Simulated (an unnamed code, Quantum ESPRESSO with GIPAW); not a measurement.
# GIPAW on a substituted supercell, Ba2Sr2H16O12

The structure was built from a prototype and need not be the compound's stable phase.

Aim: build a small model, relax it by DFT, and compute the NMR parameters of every atom, sorted by its surroundings. The system is Ba2Sr2H16O12, made from SrH4O3: 2 of 4 Sr replaced by Ba at random.

### Step 1. DFT relaxation

Shieldings move by ppm for hundredths of an ångström, so the atoms must first be relaxed by DFT. Cell and atoms are free. D3 dispersion is added for the weak contacts.

This step: DFT, PBE-D3(BJ), plane waves, PAW, scalar-relativistic, relaxation; PAW set soft_1 (unnamed code).

Contents of input.yaml:

```yaml
crystal:
  lattice:
    - [7.375617, 0.0, 0.0]
    - [0.0, 6.664371, 0.0]
    - [-0.002575, 0.0, 6.162405]
  atoms:
    - { symbol: Ba, position: [0.498549, 0.751486, 0.362029] }
    - { symbol: Ba, position: [0.000469, 0.751309, 0.371594] }
    - { symbol: Sr, position: [0.999776, 0.253285, 0.630145] }
    - { symbol: Sr, position: [0.498122, 0.254141, 0.628583] }
    - { symbol: H, position: [0.247224, 0.103155, 0.291514] }
    - { symbol: H, position: [0.761427, 0.097055, 0.289471] }
    - { symbol: H, position: [0.253563, 0.601378, 0.699692] }
    - { symbol: H, position: [0.757372, 0.60702, 0.697199] }
    - { symbol: H, position: [0.247932, 0.098467, 0.963878] }
    - { symbol: H, position: [0.749512, 0.101107, 0.969872] }
    - { symbol: H, position: [0.250587, 0.598602, 0.030207] }
    - { symbol: H, position: [0.739002, 0.597313, 0.042215] }
    - { symbol: H, position: [0.400833, 0.325146, 0.128519] }
    - { symbol: H, position: [0.901184, 0.321543, 0.121316] }
    - { symbol: H, position: [0.099819, 0.329211, 0.123863] }
    - { symbol: H, position: [0.605557, 0.324202, 0.128218] }
    - { symbol: H, position: [0.099843, 0.827606, 0.878008] }
    - { symbol: H, position: [0.600843, 0.823842, 0.884948] }
    - { symbol: H, position: [0.392895, 0.827796, 0.880859] }
    - { symbol: H, position: [0.89798, 0.833671, 0.875665] }
    - { symbol: O, position: [0.244396, 0.037679, 0.439111] }
    - { symbol: O, position: [0.751794, 0.040848, 0.435449] }
    - { symbol: O, position: [0.26327, 0.533172, 0.564191] }
    - { symbol: O, position: [0.747377, 0.539016, 0.566751] }
    - { symbol: O, position: [0.254342, 0.234268, 0.931733] }
    - { symbol: O, position: [0.746545, 0.250862, 0.946225] }
    - { symbol: O, position: [0.250117, 0.74562, 0.047891] }
    - { symbol: O, position: [0.74435, 0.748987, 0.054709] }
    - { symbol: O, position: [0.996885, 0.37517, 0.215186] }
    - { symbol: O, position: [0.500789, 0.371838, 0.214232] }
    - { symbol: O, position: [0.494271, 0.875901, 0.790636] }
    - { symbol: O, position: [0.002314, 0.876692, 0.788809] }
kpoints:
  mp_grid: { grid: [2, 2, 2] }
scf:
  occupations: { method: fermi_dirac, width: 0.05 }
hamiltonian:
  xc: pbe
  dispersion: d3bj
  pseudopotentials: { kind: paw, paw: { folder: soft_1 } }
output:
  forces: true
  stress: true
relax:
  f_tol: 0.03
  max_steps: 100
  escape_saddle: false
  cell: { stress_tol: 0.3, fix: [] }
```

The run is started by

```
$ dft run input.yaml --threads 4 --pin off --max-ram 14336MiB --backend cpu --events-out ev --progress --plain --runs-dir out
```

Numbers of over 12 decimals in the logs are rounded to 6 here.

The log of the run:

```text
Engine: dft, aarch64-unknown-linux-gnu
Pseudopotentials: kind: paw
Pseudopotential: Ba, paw, valence charge 10, recommended cutoff 420 eV (normal), soft_1/Ba.paw
Pseudopotential: Sr, paw, valence charge 10, recommended cutoff 420 eV (normal), soft_1/Sr.paw
Pseudopotential: H, paw, valence charge 1, recommended cutoff 420 eV (normal), soft_1/H.paw
Pseudopotential: O, paw, valence charge 6, recommended cutoff 420 eV (normal), soft_1/O.paw
Functional definition: PBE
  parameter kappa = 0.804
  parameter beta = 0.066725
  exchange = pbe_x(kappa = kappa, mu = beta*pi^2/3)
  correlation = pbe_c(beta = beta)
Crystal: 32 atoms, lattice volume = 302.906 Å³
Basis set: ecut = 420 eV, 5927 PW (Γ), exchange–correlation on 100×90×90 points (8 copies of the dense FFT grid, shifted against one another)
Bands: 96, of which v1, the nominal top of the filled ones, is band 64 counted from 1 (63 counted from 0)
Symmetry: 1 space group operations
Space group: P1 (ITA 1), of the structure as read, at distance tolerance 6.7e-5 Å
k-points: 8
Non-local potential: Ba, projectors of the file, l = 0: 3, l = 1: 2, l = 2: 2, l = 3: 2
Non-local potential: Sr, projectors of the file, l = 0: 3, l = 1: 2, l = 2: 2
Non-local potential: H, projectors of the file, l = 0: 2, l = 1: 1
Non-local potential: O, projectors of the file, l = 0: 2, l = 1: 2, l = 2: 1
PAW form: soft (Blöchl's): semilocal exchange-correlation on the pseudo side does not see the compensation charge
PAW one-centre angular grid: Ba, 194 points (default); XC on 64 Gauss nodes
PAW one-centre angular grid: Sr, 110 points (default); XC on 64 Gauss nodes
PAW one-centre angular grid: H, 110 points (default); XC on 64 Gauss nodes
PAW one-centre angular grid: O, 110 points (default); XC on 64 Gauss nodes
Initial density: superposition of atomic densities (chi_scale 0.1, normalization cell, long waves kept (reshape's long-wave potential 0.10 eV rms))
Initial wavefunctions: pseudopotential atomic-orbital guess
Functional: x = pbe(κ = 0.804, μ = 0.219515), c = pbe(β = 0.066725)
SCF iter   1: F=—  HF=-26084.525924 eV  |F-HF|=—  |Δ(HF+E_count)|=         —  Δρ=7.35e-2  dr2=3.33e1  ethr=3.10e-3  ⟨swp⟩=10.5  Hψ=4939  notcnv=0  defer=120
preconditioner: auto → Resta (q_TF=auto, 2.363 Å⁻¹)  ε∞=3.4  [insulator: Δε(μ)=2.915 eV  Ē_g=15.177 eV  σ=0.050 eV  W_gap=1.00  n_scr=72 (ndim 8)  ℏωp=23.4 eV  f_vac=0.000  D(μ)=0.00/eV (n_scr^D=0)  ε∞_Penn≈3.4]
SCF iter   2: F=—  HF=-26076.191650 eV  |F-HF|=—  |Δ(HF+E_count)|=    8.33e0  Δρ=4.15e-2  dr2=1.02e1  ethr=3.10e-3  ⟨swp⟩=3.2  Hψ=1494  notcnv=0  defer=202
SCF iter   3: F=—  HF=-26073.012695 eV  |F-HF|=—  |Δ(HF+E_count)|=    3.18e0  Δρ=2.85e-2  dr2=2.38e0  ethr=3.10e-3  ⟨swp⟩=4.1  Hψ=1538  notcnv=0  defer=208
SCF iter   4: F=—  HF=-26072.436684 eV  |F-HF|=—  |Δ(HF+E_count)|=   5.76e-1  Δρ=6.83e-3  dr2=1.28e-1  ethr=1.86e-3  ⟨swp⟩=3.0  Hψ=1412  notcnv=0  defer=208
SCF iter   5: F=—  HF=-26072.474191 eV  |F-HF|=—  |Δ(HF+E_count)|=   3.75e-2  Δρ=2.30e-3  dr2=1.27e-2  ethr=1.00e-4  ⟨swp⟩=3.0  Hψ=1070  notcnv=0  defer=208
SCF iter   6: F=—  HF=-26072.478939 eV  |F-HF|=—  |Δ(HF+E_count)|=   4.75e-3  Δρ=1.17e-3  dr2=3.09e-3  ethr=9.96e-6  ⟨swp⟩=2.5  Hψ=1109  notcnv=0  defer=208
SCF iter   7: F=—  HF=-26072.480134 eV  |F-HF|=—  |Δ(HF+E_count)|=   1.19e-3  Δρ=3.25e-4  dr2=2.82e-4  ethr=2.42e-6  ⟨swp⟩=2.0  Hψ=966  notcnv=0  defer=208
SCF iter   8: F=—  HF=-26072.480554 eV  |F-HF|=—  |Δ(HF+E_count)|=   4.20e-4  Δρ=1.73e-4  dr2=6.93e-5  ethr=2.20e-7  ⟨swp⟩=3.1  Hψ=1147  notcnv=0  defer=208
SCF iter   9: F=—  HF=-26072.480303 eV  |F-HF|=—  |Δ(HF+E_count)|=   2.51e-4  Δρ=3.53e-5  dr2=4.26e-6  ethr=5.41e-8  ⟨swp⟩=2.0  Hψ=1187  notcnv=0  defer=208
SCF iter  10: F=—  HF=-26072.480318 eV  |F-HF|=—  |Δ(HF+E_count)|=   1.51e-5  Δρ=2.87e-5  dr2=1.91e-6  ethr=3.33e-9  ⟨swp⟩=3.1  Hψ=1290  notcnv=0  defer=208
[...]
Harris-Foulkes:  -26073.502855 eV  (|F-HF|=9.54e-8)
Internal energy: -26073.502855 eV  (E = F + TS)
E sigma→0 (E₀):  -26073.502855 eV
Fermi energy:    5.714419 eV
--- Per-component energies (eV) ---
  E_band       = -663.298134
  E_kinetic    = 3039.884463
  E_local      = -7072.923102  (includes V_loc(G=0)·N_el)
  E_nonlocal   = 1294.942984
  E_hartree    = 2317.342100
  E_xc         = -1754.520303
  E_vxc        = -1854.824428  (∫ρ·V_xc dr)
  E_paw        = -17736.767613  (= ΣΔE_a)
  E_vpaw       = -705.057604  (= ΣTr[D̂ρ^β])
  E_aug_tail   = -0.005981  (compensation charges beyond the density's cutoff)
  E_ewald      = -6158.272996
  E_disp       = -3.182407  (pairwise vdW)
  E_smearing   = -0.000000  (= −TS)
  E_closure    = 0.000000  (closes the sum)
  Σ components = -26073.502855   (vs F -26073.502855, Δ=0.00e0)
--- Forces (eV/Å), atoms counted from 1 ---
  atom   1  Ba     0.00037923    -0.00611538    -0.00526444
  atom   2  Ba     0.00016584    -0.00642916    -0.00445431
  atom   3  Sr     0.00007067    -0.00347880     0.00838113
  atom   4  Sr     0.00018908    -0.00364308     0.00702521
  atom   5  H      0.00000560     0.00447574    -0.01348282
  atom   6  H     -0.00001900     0.00456491    -0.01328586
  atom   7  H     -0.00068545     0.00396668     0.01631535
  atom   8  H      0.00033337     0.00415872     0.01611032
  atom   9  H      0.00017401    -0.00092554     0.00199582
  atom  10  H      0.00014988    -0.00093670     0.00206258
  atom  11  H     -0.00001716    -0.01106600    -0.00415804
  atom  12  H      0.00010564    -0.01089584    -0.00444588
  atom  13  H     -0.00326339     0.00533619     0.00106112
  atom  14  H     -0.00378810     0.00539566     0.00092864
[...]
atom  28  O     -0.00023090     0.01453151    -0.00247206
  atom  29  O      0.00008565    -0.00556812    -0.00131738
  atom  30  O     -0.00030438    -0.00555069    -0.00138327
  atom  31  O     -0.00007883     0.00625061    -0.00367968
  atom  32  O      0.00029146     0.00669060    -0.00358540
  max |Σ_I F_I| component: 2.42e-5 eV/Å
--- Stress (GPa, compression-positive) ---
        0.076651       0.000134      -0.000100
        0.000134       0.077007       0.013358
       -0.000100       0.013358       0.061566
  P = ⅓ Tr σ = 0.0717 GPa (0.717 kbar)
--- Relaxed structure (8 steps of the walk, 8 accepted, 2 SCFs on fresh bases) ---
  F+E_penalty+E_count = -26073.50285526 eV   max|allowed force component| = 1.632e-2 eV/Å   (the final SCF, on the basis selected at the relaxed cell)
  cell:  # Å, volume = 319.3316 Å³
    - [7.566141, -9.498678734137463e-5, 0.00152384]
    - [-8.582701500647664e-5, 6.752417, -0.020681]
    - [-0.00136833, -0.019123, 6.250464]
  atoms:
    - { symbol: Ba, position: [0.499961, 0.756272, 0.359515] }
    - { symbol: Ba, position: [-3.761584651194303e-5, 0.756290, 0.359487] }
    - { symbol: Sr, position: [0.999963, 0.255015, 0.637999] }
    - { symbol: Sr, position: [0.499962, 0.255003, 0.638065] }
    - { symbol: H, position: [0.249994, 0.123819, 0.313884] }
    - { symbol: H, position: [0.749947, 0.123809, 0.313845] }
    - { symbol: H, position: [0.250022, 0.601393, 0.704765] }
    - { symbol: H, position: [0.749958, 0.601332, 0.704755] }
    - { symbol: H, position: [0.249917, 0.106046, 0.967640] }
    - { symbol: H, position: [0.749933, 0.106109, 0.967610] }
    - { symbol: H, position: [0.249950, 0.587612, 0.010131] }
    - { symbol: H, position: [0.749968, 0.587518, 0.010169] }
    - { symbol: H, position: [0.397111, 0.318875, 0.122632] }
    - { symbol: H, position: [0.897146, 0.318900, 0.122622] }
    - { symbol: H, position: [0.102813, 0.318881, 0.122611] }
    - { symbol: H, position: [0.602779, 0.318913, 0.122651] }
    - { symbol: H, position: [0.103009, 0.828025, 0.875301] }
    - { symbol: H, position: [0.603046, 0.827956, 0.875315] }
    - { symbol: H, position: [0.396951, 0.828014, 0.875304] }
    - { symbol: H, position: [0.896907, 0.827989, 0.875294] }
    - { symbol: O, position: [0.249973, 0.049502, 0.446726] }
    - { symbol: O, position: [0.749964, 0.049493, 0.446689] }
    - { symbol: O, position: [0.249973, 0.529032, 0.569392] }
    - { symbol: O, position: [0.749975, 0.529035, 0.569342] }
    - { symbol: O, position: [0.249962, 0.248640, 0.946752] }
    - { symbol: O, position: [0.749957, 0.248706, 0.946743] }
    - { symbol: O, position: [0.249977, 0.730550, 0.031615] }
    - { symbol: O, position: [0.749973, 0.730460, 0.031628] }
    - { symbol: O, position: [0.999986, 0.359204, 0.217366] }
    - { symbol: O, position: [0.499940, 0.359200, 0.217392] }
    - { symbol: O, position: [0.500012, 0.887890, 0.794745] }
    - { symbol: O, position: [-5.027155200667329e-5, 0.887903, 0.794734] }
[key lines of the parts left out:]
SCF converged after 4 iterations
Free energy (F): -26073.502855 eV
```

Wall time 42 s (4 threads of Arm Neoverse V1, shared host); peak memory 1 GiB.

Step by step:

```csv
step,energy less that of the first step (eV),largest force component (eV/Å),pressure (GPa),volume (Å³)
1,0.0000,2.6105,5.81,302.91
2,-0.4098,0.9819,-2.91,337.25
3,-0.8653,0.2785,0.72,313.10
4,-0.9518,0.1243,0.20,317.03
5,-0.9630,0.0683,0.00,318.12
6,-0.9660,0.0488,0.02,317.75
7,-0.9656,0.0198,-0.02,318.22
8*,-1.0207,0.0198,0.24,318.22
9,-1.0196,0.0164,0.07,319.33
10*,-1.0225,0.0163,0.07,319.33
```

Relaxation steps marked * repeat the geometry before them on a plane-wave basis chosen anew for their cell, so energy and pressure can jump there.

```csv
cell as run,before,after,change
a (Å),7.376,7.566,+2.6 %
b (Å),6.664,6.752,+1.3 %
c (Å),6.162,6.250,+1.4 %
α (°),90.00,90.35,+0.4 %
β (°),90.02,90.00,-0.0 %
volume (Å³/atom),9.47,9.98,+5.4 %
```

The atoms that moved most (Å, as changes of fractional coordinates times the final cell):

```csv
atom,dx,dy,dz,length
H6,-0.087,0.180,0.152,0.251
H12,0.083,-0.066,-0.200,0.226
H5,0.021,0.139,0.139,0.198
O28,0.043,-0.125,-0.144,0.195
H11,-0.005,-0.074,-0.125,0.145
O27,-0.001,-0.101,-0.101,0.143
O25,-0.033,0.097,0.094,0.139
O29,0.023,-0.108,0.014,0.111
```

The relaxed structure:

```xyz
32
Lattice="7.5661 -0.0001 0.0015 -0.0001 6.7524 -0.0207 -0.0014 -0.0191 6.2505" Properties=species:S:1:pos:R:3 pbc="T T T"
Ba    3.7822    5.0997    2.2323
Ba   -0.0008    5.0999    2.2313
Sr    7.5650    1.7097    3.9840
Sr    3.7819    1.7096    3.9837
H     1.8911    0.8301    1.9597
H     5.6738    0.8299    1.9603
H     1.8907    4.0474    4.3931
H     5.6733    4.0469    4.3938
H     1.8896    0.6975    6.0464
H     5.6728    0.6979    6.0470
H     1.8911    3.9676    0.0516
H     5.6743    3.9669    0.0526
H     3.0044    2.1508    0.7605
H     6.7877    2.1509    0.7612
H     0.7777    2.1509    0.7599
H     4.5605    2.1510    0.7609
H     0.7781    5.5744    5.4541
H     4.5615    5.5739    5.4549
H     3.0021    5.5743    5.4545
H     6.7849    5.5741    5.4552
O     1.8907    0.3257    2.7916
O     5.6737    0.3256    2.7921
O     1.8905    3.5613    3.5484
O     5.6736    3.5613    3.5489
O     1.8899    1.6608    5.9129
O     5.6730    1.6612    5.9136
O     1.8913    4.9324    0.1829
O     5.6743    4.9317    0.1837
O     7.5657    2.4212    1.3527
O     3.7823    2.4213    1.3521
O     3.7820    5.9802    4.9499
O    -0.0015    5.9803    4.9491
```

### Step 2. Electric field gradients

Nuclei with spin above ½ feel the field gradient, which sets the width and offset of their lines. It is a ground-state property, so one SCF run gives it.

This step: DFT, PBE, plane waves, PAW, scalar-relativistic, field gradients; PAW set soft_1, on the relaxed atoms.

Contents of input.yaml:

```yaml
crystal:
  lattice:
    - [7.56614094, -9.499e-05, 0.00152384]
    - [-8.583e-05, 6.75241656, -0.02068088]
    - [-0.00136833, -0.01912314, 6.25046449]
  atoms:
    - { symbol: Ba, position: [0.49996075, 0.75627159, 0.35951476] }
    - { symbol: Ba, position: [-3.762e-05, 0.75629002, 0.35948674] }
[... 24 atom lines left out ...]
    - { symbol: O, position: [0.24997746, 0.73055007, 0.03161525] }
    - { symbol: O, position: [0.74997287, 0.73045973, 0.03162801] }
    - { symbol: O, position: [0.99998554, 0.35920449, 0.21736632] }
    - { symbol: O, position: [0.49993985, 0.35920006, 0.21739189] }
    - { symbol: O, position: [0.5000122, 0.88789025, 0.79474545] }
    - { symbol: O, position: [-5.027e-05, 0.88790293, 0.79473418] }
kpoints:
  mp_grid: { grid: [3, 3, 3] }
scf:
  occupations: { method: fixed }
hamiltonian:
  xc: pbe
  pseudopotentials: { kind: paw, frozen_core: stored, paw: { folder: soft_1 } }
output:
  forces: true
  stress: true
  efg:
    quadrupole_moments_barn: { Ba: 0.236, Sr: 0.305, H: 0.00285783, O: -0.02558 }
  write_density: true
  write_potential: true
  elf: true
  volumetric_format: npy
```

The log of the run:

```text
[... set-up, SCF cycles and energies left out ...]
--- PAW observables at the nuclei: V_zz in 10²¹ V/m², potentials from the cell's mean, atoms counted from 1 ---
  atom   1  Ba V_zz =    +7.221353   η = 0.0160   by run symmetry: allowed   C_q = +41.2083 MHz
            electrostatic potential = -9621.064934 V   contact ρ = none
  atom   2  Ba V_zz =    +7.222917   η = 0.0156   by run symmetry: allowed   C_q = +41.2172 MHz
            electrostatic potential = -9621.064632 V   contact ρ = none
  atom   3  Sr V_zz =    -4.640894   η = 0.8737   by run symmetry: allowed   C_q = -34.2260 MHz
            electrostatic potential = -5507.023735 V   contact ρ = none
  atom   4  Sr V_zz =    -4.641714   η = 0.8739   by run symmetry: allowed   C_q = -34.2320 MHz
            electrostatic potential = -5507.023678 V   contact ρ = none
  atom   5  H  V_zz =    +4.354492   η = 0.0023   by run symmetry: allowed   C_q = +0.3009 MHz
            electrostatic potential = -38.835604 V   contact ρ = none
  atom   6  H  V_zz =    +4.354396   η = 0.0023   by run symmetry: allowed   C_q = +0.3009 MHz
            electrostatic potential = -38.835747 V   contact ρ = none
  atom   7  H  V_zz =    +4.244946   η = 0.0006   by run symmetry: allowed   C_q = +0.2933 MHz
            electrostatic potential = -38.886355 V   contact ρ = none
  atom   8  H  V_zz =    +4.244736   η = 0.0006   by run symmetry: allowed   C_q = +0.2933 MHz
            electrostatic potential = -38.886466 V   contact ρ = none
  atom   9  H  V_zz =    +4.351004   η = 0.0137   by run symmetry: allowed   C_q = +0.3007 MHz
            electrostatic potential = -38.483793 V   contact ρ = none
  atom  10  H  V_zz =    +4.351126   η = 0.0137   by run symmetry: allowed   C_q = +0.3007 MHz
            electrostatic potential = -38.483684 V   contact ρ = none
  atom  11  H  V_zz =    +4.237654   η = 0.0211   by run symmetry: allowed   C_q = +0.2928 MHz
            electrostatic potential = -38.385407 V   contact ρ = none
  atom  12  H  V_zz =    +4.237252   η = 0.0211   by run symmetry: allowed   C_q = +0.2928 MHz
            electrostatic potential = -38.385866 V   contact ρ = none
  atom  13  H  V_zz =    +2.421066   η = 0.1205   by run symmetry: allowed   C_q = +0.1673 MHz
            electrostatic potential = -38.046480 V   contact ρ = none
  atom  14  H  V_zz =    +2.421846   η = 0.1204   by run symmetry: allowed   C_q = +0.1674 MHz
            electrostatic potential = -38.046672 V   contact ρ = none
  atom  15  H  V_zz =    +2.421206   η = 0.1205   by run symmetry: allowed   C_q = +0.1673 MHz
            electrostatic potential = -38.046593 V   contact ρ = none
  atom  16  H  V_zz =    +2.422634   η = 0.1204   by run symmetry: allowed   C_q = +0.1674 MHz
            electrostatic potential = -38.046611 V   contact ρ = none
  atom  17  H  V_zz =    +2.422417   η = 0.1223   by run symmetry: allowed   C_q = +0.1674 MHz
            electrostatic potential = -38.010338 V   contact ρ = none
  atom  18  H  V_zz =    +2.421966   η = 0.1223   by run symmetry: allowed   C_q = +0.1674 MHz
            electrostatic potential = -38.010326 V   contact ρ = none
  atom  19  H  V_zz =    +2.423017   η = 0.1222   by run symmetry: allowed   C_q = +0.1674 MHz
            electrostatic potential = -38.010455 V   contact ρ = none
  atom  20  H  V_zz =    +2.423147   η = 0.1222   by run symmetry: allowed   C_q = +0.1674 MHz
            electrostatic potential = -38.010403 V   contact ρ = none
  atom  21  O  V_zz =   +13.196300   η = 0.0237   by run symmetry: allowed   C_q = -8.1622 MHz
            electrostatic potential = -621.018937 V   contact ρ = none
  atom  22  O  V_zz =   +13.196389   η = 0.0237   by run symmetry: allowed   C_q = -8.1623 MHz
            electrostatic potential = -621.018991 V   contact ρ = none
  atom  23  O  V_zz =   +12.833160   η = 0.1025   by run symmetry: allowed   C_q = -7.9376 MHz
            electrostatic potential = -621.048833 V   contact ρ = none
  atom  24  O  V_zz =   +12.832939   η = 0.1026   by run symmetry: allowed   C_q = -7.9375 MHz
            electrostatic potential = -621.048950 V   contact ρ = none
  atom  25  O  V_zz =   +12.981031   η = 0.0754   by run symmetry: allowed   C_q = -8.0290 MHz
            electrostatic potential = -620.618384 V   contact ρ = none
  atom  26  O  V_zz =   +12.981963   η = 0.0754   by run symmetry: allowed   C_q = -8.0296 MHz
            electrostatic potential = -620.618379 V   contact ρ = none
  atom  27  O  V_zz =   +13.004290   η = 0.1025   by run symmetry: allowed   C_q = -8.0434 MHz
            electrostatic potential = -620.582276 V   contact ρ = none
  atom  28  O  V_zz =   +13.002415   η = 0.1027   by run symmetry: allowed   C_q = -8.0423 MHz
            electrostatic potential = -620.582658 V   contact ρ = none
  atom  29  O  V_zz =   -10.996875   η = 0.7681   by run symmetry: allowed   C_q = +6.8018 MHz
            electrostatic potential = -619.953096 V   contact ρ = none
  atom  30  O  V_zz =   -10.997870   η = 0.7682   by run symmetry: allowed   C_q = +6.8024 MHz
            electrostatic potential = -619.952970 V   contact ρ = none
  atom  31  O  V_zz =   -10.858362   η = 0.7852   by run symmetry: allowed   C_q = +6.7161 MHz
            electrostatic potential = -619.923495 V   contact ρ = none
  atom  32  O  V_zz =   -10.860055   η = 0.7854   by run symmetry: allowed   C_q = +6.7172 MHz
            electrostatic potential = -619.923372 V   contact ρ = none
--- Band table (eV; the first three rows and the last of 14) ---
[...]
```

Wall time 28 s (4 threads); peak memory 1.1 GiB.

The largest coupling is 41.2 MHz, on Ba2 (Ba[8]).

(Part 1 of 2 ends here.)

[Banner, clock, file and message-heading lines were taken out of the pw.x and gipaw.x logs.]

[Logs are printed without paths, hosts, clocks, repeated set-up lines and the standing remarks that a program may print on its own settings, such as how far it seeks lower states.]

[Hosts, paths, dates, database ids (printed as entryN), source tags and the programs' standing remarks are cut or masked in the printed files.]

[Where a shifted k mesh is named, it is that of the shielding runs; field gradients and relaxations by the unnamed code can have run on the unshifted mesh.]

[This study's Quantum ESPRESSO runs used a patched development version (8.0dev).]
